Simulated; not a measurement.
# SnTe (Fm-3m): in-plane stress against strain, fitted and tested on a withheld row

The database entry behind the starting cell differs from later determinations by our own check (about 0.3 % short), so it need not match the best structure at ambient conditions.

System: SnTe (Fm-3m), 1 Sn and 1 Te in the cell. From the study “SnTe (Fm-3m): modes against biaxial strain in the (001) plane”.

Method: DFT PBEsol, scalar-relativistic, plane waves, PAW; PAW set soft_1. Settings shared by all rows: cutoff 420 eV, Gaussian occupations, smearing width 0.01 eV. At strain (%) 3 and 4 the gap on the mesh is under 0.05 eV, where mesh and smearing no longer suit, so these members are left out. Spin-orbit coupling is left out, which can matter for the heavy elements here. The PAW files were made for PBE; the program adapts parts of them to the functional of the run, but their partial waves stay those of PBE, an approximation that was not tested in this session. Only the zone centre was solved, so an instability at another wavevector cannot show here.

Stress is positive in compression; energies are extrapolated to zero smearing, and E0 is that at rest; imaginary frequencies occur in the series; members with a gap under 0.05 eV are left out; the edges not held and the atoms are relaxed in each cell.

Computed values, one withheld:

```
strain (%)  in-plane stress (GPa)
        -4                      ?
        -3                  5.100
        -2                  3.186
        -1                  1.495
         0                  0.006
         1                 -1.298
         2                 -2.435
```

Q: Fit the rows given and predict the in-plane stress at strain = -4 %.

**Law.** Hooke's law makes the stress proportional to the strain at first, and higher-order elasticity bends the line, so a parabola is fitted; stress is positive in compression. In symbols, σ = c0 + c1 x + c2 x², x in %, with in-plane stress in GPa.

**Fit.** Least squares on 6 rows gives c0 = -0.0013714, c1 = -1.4063 and c2 = 0.097018.

```
strain (%)  computed      fit  computed − fit
        -3     5.100   5.0907          0.0093
        -2     3.186   3.1993         -0.0133
        -1     1.495   1.5019         -0.0069
         0     0.006  -0.0014          0.0074
         1    -1.298  -1.3107          0.0127
         2    -2.435  -2.4259         -0.0091
```

The slope at zero strain gives a biaxial modulus of −100 c1 = 141 GPa in the (001) plane.

**Prediction.** At strain = -4 % the law predicts 7.1761 GPa. The computed value is 7.254 GPa, 0.0779 above the prediction (1.1 % of it). The row lies beyond the fitted rows, so this is an extrapolation. The miss is 7.7 times the rms residual of the fit, 0.0101.

Measured cost of this study's runs, whether or not they are used above (PBEsol, SnTe, 2 atoms, cutoff 420 eV), all on 4 threads of Intel Xeon Platinum 8488C (Sapphire Rapids), shared host:

| run | k-mesh | runs | wall time |
| --- | --- | --- | --- |
| cell relaxation | 10×10×10 | 1 | 2.7 s |
| cell relaxation | 12×12×12 | 7 | 2.2 to 8 s each |
| DFPT phonons | 12×12×12 | 7 | 9.6 to 25 s each |

[Logs are printed without paths, hosts, clocks, repeated set-up lines and the standing remarks that a program may print on its own settings, such as how far it seeks lower states.]

[Hosts, paths, dates, database ids (printed as entryN), source tags and the programs' standing remarks are cut or masked in the printed files.]
